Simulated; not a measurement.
# LiF (Griceite, Fm-3m) under uniaxial strain along [001], part 2 of 3

Aim: how do the optical modes of LiF (Griceite, Fm-3m) shift and split under this strain?

DFT PBE, scalar-relativistic, plane waves, PAW; PAW set soft_1.

So far. Step 3 (Tight relaxation): The forces vanish by symmetry and the pressure is 0.003 GPa, within the tolerances set. The cell now holds 8.41 Å³/atom.

### Step 4. Modes at rest

The modes at rest are the reference of the series, and the response to a field gives the dielectric tensor and the Born charges.

The input, input.yaml:

```yaml
crystal:
  lattice:
    - [0.0, 2.0336087492, 2.0336087492]
    - [2.0336087492, 0.0, 2.0336087492]
    - [2.0336087492, 2.0336087492, 0.0]
  atoms:
    - { symbol: Li, position: [0.0, 0.0, 0.0] }
    - { symbol: F, position: [0.5, 0.5, 0.5] }
kpoints:
  mp_grid: { grid: [12, 12, 12] }
hamiltonian:
  xc: pbe
  pseudopotentials: { kind: paw, paw: { folder: soft_1 } }
scf:
  occupations: { method: fixed }
output:
  eigenvalues: true
phonons:
  method: dfpt
  dielectric: true
  rigid_motions: translations
```

On the command line:

```bash
$ dft run input.yaml --threads 4 --pin off --max-ram 10240MiB --backend cpu --events-out ev --progress --plain --runs-dir out
```

Numbers of over 12 decimals in the logs are rounded to 6 here.

The log of the run:

```text
[...]
Crystal: 2 atoms, lattice volume = 16.820 Å³
Basis set: ecut = 420 eV, 331 PW (Γ), exchange–correlation on 40×40×40 points (8 copies of the dense FFT grid, shifted against one another)
Bands: 9, of which v1, the nominal top of the filled ones, is band 5 counted from 1 (4 counted from 0)
Symmetry: 48 space group operations
k-points: 163 of 1728 (irreducible under 8 space group operations, time reversal used)
[...]
SCF iter   1: F=—  HF=-1016.033862 eV  |F-HF|=—  |Δ(HF+E_count)|=         —  Δρ=5.87e-2  dr2=3.07e-1  ethr=3.10e-3  ⟨swp⟩=4.0  Hψ=8141  notcnv=0  defer=296
[...]
SCF iter   8: F=-1016.176277 eV  HF=-1016.176277 eV  |F-HF|=1.14e-13  |Δ(HF+E_count)|=  6.61e-10  Δρ=2.53e-8  dr2=4.89e-14  ethr=1.00e-12  ⟨swp⟩=6.6  Hψ=7323  notcnv=0
SCF 1 converged in 8 iterations: F = -1016.176277 eV  dr2 = 4.89e-14
[...]
NSCF: frozen V_eff on 1 k-points
DFPT response loops at Γ: preconditioner auto → none (the input reference at scf.mixing.eps_inf says where Resta's filter doesn't serve); β = 0.50; Broyden in place of MSR1
SCF converged after 8 iterations
Free energy (F): -1016.176277 eV
[...]
Internal energy: -1016.176277 eV  (E = F + TS)
E sigma→0 (E₀):  -1016.176277 eV
Fermi energy:    0.733192 eV
[...]
--- Band table (eV; the first three rows and the last of 163) ---
[...]
--- Phonons (Γ-DFPT): 2 representative perturbations + reference, on 163 of 1728 k-points (Σ response iterations 7) ---
  k mesh reduced under 8 symmetry operations, with k and −k counted as one. Each operation leaves every solved perturbation unchanged. A smaller set is not considered because the run solves the response to a homogeneous field
  ASR residual: 2.662e-5 → 0.000e0 eV/Å²; symmetrization residual: 1.029e-7 eV/Å²
  ASR residual per site (eV/Å²): 2.09e-5 2.66e-5
  Γ frequencies (cm⁻¹): 0.00 0.00 0.00 265.78 265.78 265.78
  ε∞ (high-frequency dielectric tensor):
        2.048364     0.000000    -0.000000
        0.000000     2.048364    -0.000000
        0.000000     0.000000     2.048364
  ε⁰ (static dielectric tensor: ions relaxed, cell fixed):
       11.096006     0.000000    -0.000000
        0.000000    11.096006     0.000000
       -0.000000     0.000000    11.096006
  ε⁰ − ε∞ (ionic part):
        9.047642     0.000000    -0.000000
        0.000000     9.047642     0.000000
       -0.000000     0.000000     9.047642
  softest optical mode at Γ: 265.78 cm⁻¹; the repairs (sum rule, projections) moved no ω² at Γ by more than (0.92 cm⁻¹)²
  Born effective charges Z* (e; rows j = field, columns β = displacement):
    site 0:
         1.05380    0.00000   -0.00000
        -0.00000    1.05380    0.00000
         0.00000    0.00000    1.05380
    site 1:
        -1.05380   -0.00000    0.00000
         0.00000   -1.05380   -0.00000
         0.00000   -0.00000   -1.05380
  Z* charge neutrality: 1.804e-5 e pre-enforcement
  k-mesh period / interband length: 34.5 Å / 0.76 Å = 45.19 at k = (0.0000, 0.0000, -0.5000), direct gap 10.861 eV — 14 or more, which is no proof of convergence
  optical modes at Γ without the LO–TO term, one row a degenerate level:
      ω (cm⁻¹)  modes    IR ((D/Å)²/amu)
        265.78      3            15.1206
  optical modes at Γ + LO–TO along q̂ = [1.0000, 0.0000, 0.0000]:
      ω (cm⁻¹)  modes    IR ((D/Å)²/amu)
        265.78      2            10.0804
        618.59      1             5.0402
  optical modes at Γ + LO–TO along q̂ = [0.0000, 1.0000, 0.0000]:
      ω (cm⁻¹)  modes    IR ((D/Å)²/amu)
        265.78      2            10.0804
        618.59      1             5.0402
  optical modes at Γ + LO–TO along q̂ = [0.0000, 0.0000, 1.0000]:
      ω (cm⁻¹)  modes    IR ((D/Å)²/amu)
        265.78      2            10.0804
        618.59      1             5.0402
```

Run time: 4.4 s. Hardware: 4 threads of Intel Xeon at 2.70GHz, shared host; peak memory 0.39 GiB; 13 s of CPU time.

This step gave:

* sum-rule residual before enforcement: 2.66e-5 eV/Å²
* miss of the charge sum rule: 1.80e-5 e
* point group: m-3m
* highest optical mode at the zone centre (no LO-TO term): 265.8 cm⁻¹
* lowest optical zone-centre mode: 265.8 cm⁻¹
* mean high-frequency dielectric constant: 2.048
* largest Born charge (third of the trace): 1.054 e
* mean static dielectric constant: 11.10
* top of the zone-centre spectrum with the field: 618.6 cm⁻¹

Without the LO-TO term. Patterns of degenerate modes are one choice out of their space. Modes at Γ, with each element's share of the kinetic energy:

```
mode  frequency (cm⁻¹)  symmetry  Li %  F %
   1               0.0  acoustic    27   73
   2               0.0  acoustic    27   73
   3               0.0  acoustic    27   73
   4             265.8       T1u    73   27
   5             265.8       T1u    73   27
   6             265.8       T1u    73   27
```

Displacements in mode 6 (265.8 cm⁻¹), the largest set to 1:
```
Li1  0.00  0.00  1.00
F2   0.00  0.00 -0.37
```

Optical modes at the zone centre, without and with the macroscopic field of the longitudinal modes; each column is sorted by frequency, so a row need not hold one and the same mode. Modes with and without the field, by row:

```
rank among optical modes  no field (cm⁻¹)  q along (1, 0, 0) (cm⁻¹)
                       1            265.8                     265.8
                       2            265.8                     265.8
                       3            265.8                     618.6
```

Born charge (rows field, columns displacement) (e), principal values of the symmetric part by kind of site:

```
atom  atoms with these values    low  middle   high   mean
 Li1                        1   1.05    1.05   1.05   1.05
  F2                        1  -1.05   -1.05  -1.05  -1.05
```

In full for Li1:

```
1.05 0.00 0.00
0.00 1.05 0.00
0.00 0.00 1.05
```

High-frequency dielectric tensor:

```
2.05 0.00 0.00
0.00 2.05 0.00
0.00 0.00 2.05
```

Static dielectric tensor (ions relaxed, fixed cell):

```
11.10  0.00  0.00
 0.00 11.10  0.00
 0.00  0.00 11.10
```

Transverse modes. Lines of the infrared spectrum (strongest = 100):

```
position (cm⁻¹)  label  relative intensity
            266    T1u                 100
```

Before it was imposed, the acoustic sum rule was missed by 2.7e-5 eV/Å² and the charge sum rule by 1.8e-5 e. Small misses are needed for a sound result but don't prove that mesh and cutoff are converged. The lowest optical mode is real, 266 cm⁻¹.

### Step 5. Relaxation of a member: uniaxial strain of +4 % along [001]

The cell takes a uniaxial strain of +4 % along [001]. The strained length and the angles are held, while the rest of the cell and the atoms relax.

input.yaml, the sections that differ from step 4:

```yaml
crystal:
  lattice:
    - [0.0, 2.0167695552, 2.1149530992]
    - [2.0167695552, 0.0, 2.1149530992]
    - [2.0167695552, 2.0167695552, 0.0]
  atoms:
    - { symbol: Li, position: [0.0, 0.0, 0.0] }
    - { symbol: F, position: [0.5, 0.5, 0.5] }
  conventional_axes: [[-1, 1, 1], [1, -1, 1], [1, 1, -1]]
output:
  forces: true
  stress: true
  eigenvalues: true
relax:
  adjacent_minimum: "off"
  f_tol: 0.001
  max_steps: 60
  cell: { stress_tol: 0.01, fix: [c, angles] }
# kpoints, hamiltonian, scf: as in step 4
# phonons: removed
```

The log of the run:

```text
[...]
Crystal: 2 atoms, lattice volume = 17.205 Å³
Basis set: ecut = 420 eV, 331 PW (Γ), exchange–correlation on 40×40×40 points (8 copies of the dense FFT grid, shifted against one another)
Bands: 9, of which v1, the nominal top of the filled ones, is band 5 counted from 1 (4 counted from 0)
Symmetry: 16 space group operations
[...]
k-points: 163 of 1728
[...]
P = ⅓ Tr σ = -0.8412 GPa (-8.412 kbar)
--- Band table (eV; the first three rows and the last of 163) ---
[...]
--- Relaxed structure (4 steps of the walk, 4 accepted, 2 SCFs on fresh bases) ---
[...]
cell:  # Å, volume = 17.1183 Å³
    - [0.0, 2.011710, 2.1149530992]
    - [2.011710, 0, 2.1149530992]
    - [2.011710, 2.011710, 0]
  atoms:
    - { symbol: Li, position: [0, 0, 0] }
    - { symbol: F, position: [0.500000, 0.500000, 0.500000] }
[key lines of the parts left out:]
SCF converged after 6 iterations
Free energy (F): -1016.170594 eV
Fermi energy:    0.655348 eV
```

The job ended after 4.2 s (4 threads; peak memory 0.34 GiB).

The steps of the relaxation:

```
step  energy less that of the first step (eV)  largest force component (eV/Å)  pressure (GPa)  volume (Å³)
   1                                   0.0000                          0.0000           -1.18        17.20
   2                                  -0.0001                          0.0000           -1.09        17.18
   3                                  -0.0003                          0.0000           -0.84        17.12
  4*                                  -0.0001                          0.0000           -0.86        17.12
   5                                  -0.0001                          0.0000           -0.84        17.12
  6*                                  -0.0001                          0.0000           -0.84        17.12
```

Relaxation steps marked * repeat the geometry before them on a plane-wave basis chosen anew for their cell, so energy and pressure can jump there.

The run keeps the 16 symmetry operations that it works with, so distortions that break them were not tested.

```
conventional cell, symmetrised  before  after  change
                         a (Å)   2.852  2.845  -0.3 %
                         b (Å)   2.852  2.845  -0.3 %
                         c (Å)   4.230  4.230  +0.0 %
              volume (Å³/atom)    8.60   8.56  -0.5 %
```

Final coordinates:

```xyz
2
Lattice="0.0000 2.0117 2.1150 2.0117 0.0000 2.1150 2.0117 2.0117 0.0000" Properties=species:S:1:pos:R:3 pbc="T T T"
Li    0.0000    0.0000    0.0000
F     2.0117    2.0117    2.1150
```

Numbers from this step:

```
pressure          : -0.8412 GPa
gap on the k-mesh : 8.624 eV
volume per atom   : 8.559 Å³
```

The forces vanish by symmetry.

The cell shrank by 0.5 % in volume.

### Step 6. Modes of this member: uniaxial strain of +4 % along [001]

The zone-centre modes follow for uniaxial strain of +4 % along [001], with the response to a field.

input.yaml, the sections that differ from step 5:

```yaml
crystal:
  lattice:
    - [0.0, 2.0117101927, 2.1149530992]
    - [2.0117101927, 0.0, 2.1149530992]
    - [2.0117101927, 2.0117101927, 0.0]
  atoms:
    - { symbol: Li, position: [0.0, 0.0, 0.0] }
    - { symbol: F, position: [0.5, 0.5, 0.5] }
output:
  eigenvalues: true
phonons:
  method: dfpt
  dielectric: true
  rigid_motions: translations
# kpoints, hamiltonian, scf: as in step 5
# relax: removed
```

The log of the run:

```text
[...]
Crystal: 2 atoms, lattice volume = 17.118 Å³
Basis set: ecut = 420 eV, 331 PW (Γ), exchange–correlation on 40×40×40 points (8 copies of the dense FFT grid, shifted against one another)
Bands: 9, of which v1, the nominal top of the filled ones, is band 5 counted from 1 (4 counted from 0)
Symmetry: 16 space group operations
k-points: 476 of 1728 (irreducible under 2 space group operations, time reversal used)
[...]
SCF iter   1: F=—  HF=-1016.025424 eV  |F-HF|=—  |Δ(HF+E_count)|=         —  Δρ=5.84e-2  dr2=3.12e-1  ethr=3.10e-3  ⟨swp⟩=4.0  Hψ=23841  notcnv=0  defer=880
[...]
SCF iter   8: F=-1016.170594 eV  HF=-1016.170594 eV  |F-HF|=2.27e-13  |Δ(HF+E_count)|=  7.15e-10  Δρ=2.18e-8  dr2=2.84e-14  ethr=1.00e-12  ⟨swp⟩=6.6  Hψ=21325  notcnv=0
SCF 1 converged in 8 iterations: F = -1016.170594 eV  dr2 = 2.84e-14
[...]
SCF converged after 8 iterations
Free energy (F): -1016.170594 eV
[...]
Internal energy: -1016.170594 eV  (E = F + TS)
E sigma→0 (E₀):  -1016.170594 eV
Fermi energy:    0.655348 eV
[...]
--- Band table (eV; the first three rows and the last of 476) ---
[...]
ASR residual: 1.229e-4 → 0.000e0 eV/Å²; symmetrization residual: 2.679e-7 eV/Å²
  ASR residual per site (eV/Å²): 1.23e-4 7.51e-5
  Γ frequencies (cm⁻¹): 0.00 0.00 0.00 146.73 298.23 298.23
  ε∞ (high-frequency dielectric tensor):
        2.033922    -0.000000     0.000000
       -0.000000     2.033922     0.000000
        0.000000     0.000000     2.057796
  ε⁰ (static dielectric tensor: ions relaxed, cell fixed):
        9.137252    -0.000000     0.000000
       -0.000000     9.137252    -0.000000
        0.000000    -0.000000    31.045834
  ε⁰ − ε∞ (ionic part):
        7.103330    -0.000000     0.000000
       -0.000000     7.103330    -0.000000
        0.000000    -0.000000    28.988038
[...]
Born effective charges Z* (e; rows j = field, columns β = displacement):
    site 0:
         1.05699    0.00000    0.00000
        -0.00000    1.05699    0.00000
        -0.00000    0.00000    1.05052
    site 1:
        -1.05699   -0.00000   -0.00000
         0.00000   -1.05699   -0.00000
         0.00000    0.00000   -1.05052
  Z* charge neutrality: 2.570e-5 e pre-enforcement
[...]
optical modes at Γ without the LO–TO term, one row a degenerate level:
      ω (cm⁻¹)  modes    IR ((D/Å)²/amu)
        146.73      1             5.0089
        298.23      2            10.1415
  optical modes at Γ + LO–TO along q̂ = [1.0000, 0.0000, 0.0000]:
      ω (cm⁻¹)  modes    IR ((D/Å)²/amu)
        146.73      1             5.0089
        298.23      1             5.0707
        632.11      1             5.0707
  optical modes at Γ + LO–TO along q̂ = [0.0000, 1.0000, 0.0000]:
      ω (cm⁻¹)  modes    IR ((D/Å)²/amu)
        146.73      1             5.0089
        298.23      1             5.0707
        632.11      1             5.0707
  optical modes at Γ + LO–TO along q̂ = [0.0000, 0.0000, 1.0000]:
      ω (cm⁻¹)  modes    IR ((D/Å)²/amu)
        298.23      2            10.1415
        569.91      1             5.0089
```

Run time: 14 s. Hardware: 4 threads; peak memory 0.54 GiB; 44 s of CPU time.

This step gave:

* sum-rule residual before enforcement: 1.23e-4 eV/Å²
* miss of the charge sum rule: 2.57e-5 e
* point group: 4/mmm
* highest optical mode at the zone centre (no LO-TO term): 298.2 cm⁻¹
* lowest optical zone-centre mode: 146.7 cm⁻¹
* mean high-frequency dielectric constant: 2.042
* largest Born charge (third of the trace): 1.055 e
* mean static dielectric constant: 16.44
* top of the zone-centre spectrum with the field: 632.1 cm⁻¹

Without the LO-TO term. Patterns of degenerate modes are one choice out of their space. Modes at Γ, with each element's share of the kinetic energy:

```
mode  frequency (cm⁻¹)  symmetry  Li %  F %
   1               0.0  acoustic    27   73
   2               0.0  acoustic    27   73
   3               0.0  acoustic    27   73
   4             146.7       A2u    73   27
   5             298.2        Eu    73   27
   6             298.2        Eu    73   27
```

Displacements in mode 4 (146.7 cm⁻¹), the largest set to 1:
```
Li1  0.00  0.00  1.00
F2   0.00  0.00 -0.37
```

Displacements in mode 5 (298.2 cm⁻¹), the largest set to 1:
```
Li1  0.00  1.00  0.00
F2   0.00 -0.37  0.00
```

Transverse modes. Infrared lines, with heights relative to the strongest:

```
position (cm⁻¹)  label  relative intensity
            147    A2u                  49
            298     Eu                 100
```

Without the LO-TO term the lowest optical mode is real, 147 cm⁻¹, and the highest lies at 298.2 cm⁻¹.

### Step 7. Relaxation of a member: uniaxial strain of -4 % along [001]

The cell takes a uniaxial strain of -4 % along [001]. The strained length and the angles are held, while the rest of the cell and the atoms relax.

input.yaml, the sections that differ from step 6:

```yaml
crystal:
  lattice:
    - [0.0, 2.0534522039, 1.9522643992]
    - [2.0534522039, 0.0, 1.9522643992]
    - [2.0534522039, 2.0534522039, 0.0]
  atoms:
    - { symbol: Li, position: [0.0, 0.0, 0.0] }
    - { symbol: F, position: [0.5, 0.5, 0.5] }
  conventional_axes: [[-1, 1, 1], [1, -1, 1], [1, 1, -1]]
output:
  forces: true
  stress: true
  eigenvalues: true
relax:
  adjacent_minimum: "off"
  f_tol: 0.001
  max_steps: 60
  cell: { stress_tol: 0.01, fix: [c, angles] }
# kpoints, hamiltonian, scf: as in step 6
# phonons: removed
```

The log of the run:

```text
[...]
Crystal: 2 atoms, lattice volume = 16.464 Å³
Basis set: ecut = 420 eV, 323 PW (Γ), exchange–correlation on 40×40×40 points (8 copies of the dense FFT grid, shifted against one another)
Bands: 9, of which v1, the nominal top of the filled ones, is band 5 counted from 1 (4 counted from 0)
Symmetry: 16 space group operations
[...]
k-points: 163 of 1728
[...]
P = ⅓ Tr σ = 1.3832 GPa (13.832 kbar)
--- Band table (eV; the first three rows and the last of 163) ---
[...]
--- Relaxed structure (4 steps of the walk, 4 accepted, 2 SCFs on fresh bases) ---
[...]
cell:  # Å, volume = 16.5828 Å³
    - [0.0, 2.060844, 1.9522643992]
    - [2.060844, 0.0, 1.9522643992]
    - [2.060844, 2.060844, 0.0]
  atoms:
    - { symbol: Li, position: [0, 0, 0] }
    - { symbol: F, position: [0.5, 0.5, 0.500000] }
[key lines of the parts left out:]
SCF converged after 6 iterations
Free energy (F): -1016.168108 eV
Fermi energy:    0.882237 eV
```

It took 4.7 s on 4 threads; peak memory 0.34 GiB.

The steps of the relaxation:

```
step  energy less that of the first step (eV)  largest force component (eV/Å)  pressure (GPa)  volume (Å³)
   1                                   0.0000                          0.0000            1.86        16.46
   2                                   0.0000                          0.0000            1.74        16.49
   3                                   0.0001                          0.0000            1.39        16.57
  4*                                  -0.0002                          0.0000            1.42        16.57
   5                                  -0.0002                          0.0000            1.38        16.58
  6*                                  -0.0002                          0.0000            1.38        16.58
```

Relaxation steps marked * repeat the geometry before them on a plane-wave basis chosen anew for their cell, so energy and pressure can jump there.

The run keeps the 16 symmetry operations that it works with, so distortions that break them were not tested.

```
conventional cell, symmetrised  before  after  change
                         a (Å)   2.904  2.914  +0.4 %
                         b (Å)   2.904  2.914  +0.4 %
                         c (Å)   3.905  3.905  -0.0 %
              volume (Å³/atom)    8.23   8.29  +0.7 %
```

Final coordinates:

```xyz
2
Lattice="0.0000 2.0608 1.9523 2.0608 0.0000 1.9523 2.0608 2.0608 0.0000" Properties=species:S:1:pos:R:3 pbc="T T T"
Li    0.0000    0.0000    0.0000
F     2.0608    2.0608    1.9523
```

Numbers from this step:

| Item | Value |
| --- | --- |
| pressure | 1.383 GPa |
| gap on the k-mesh | 8.910 eV |
| volume per atom | 8.291 Å³ |

The forces vanish by symmetry.

The cell grew by 0.7 % in volume.

(Part 2 of 3 ends here.)

[Logs are printed without paths, hosts, clocks, repeated set-up lines and the standing remarks that a program may print on its own settings, such as how far it seeks lower states.]

[Hosts, paths, dates, database ids (printed as entryN), source tags and the programs' standing remarks are cut or masked in the printed files.]
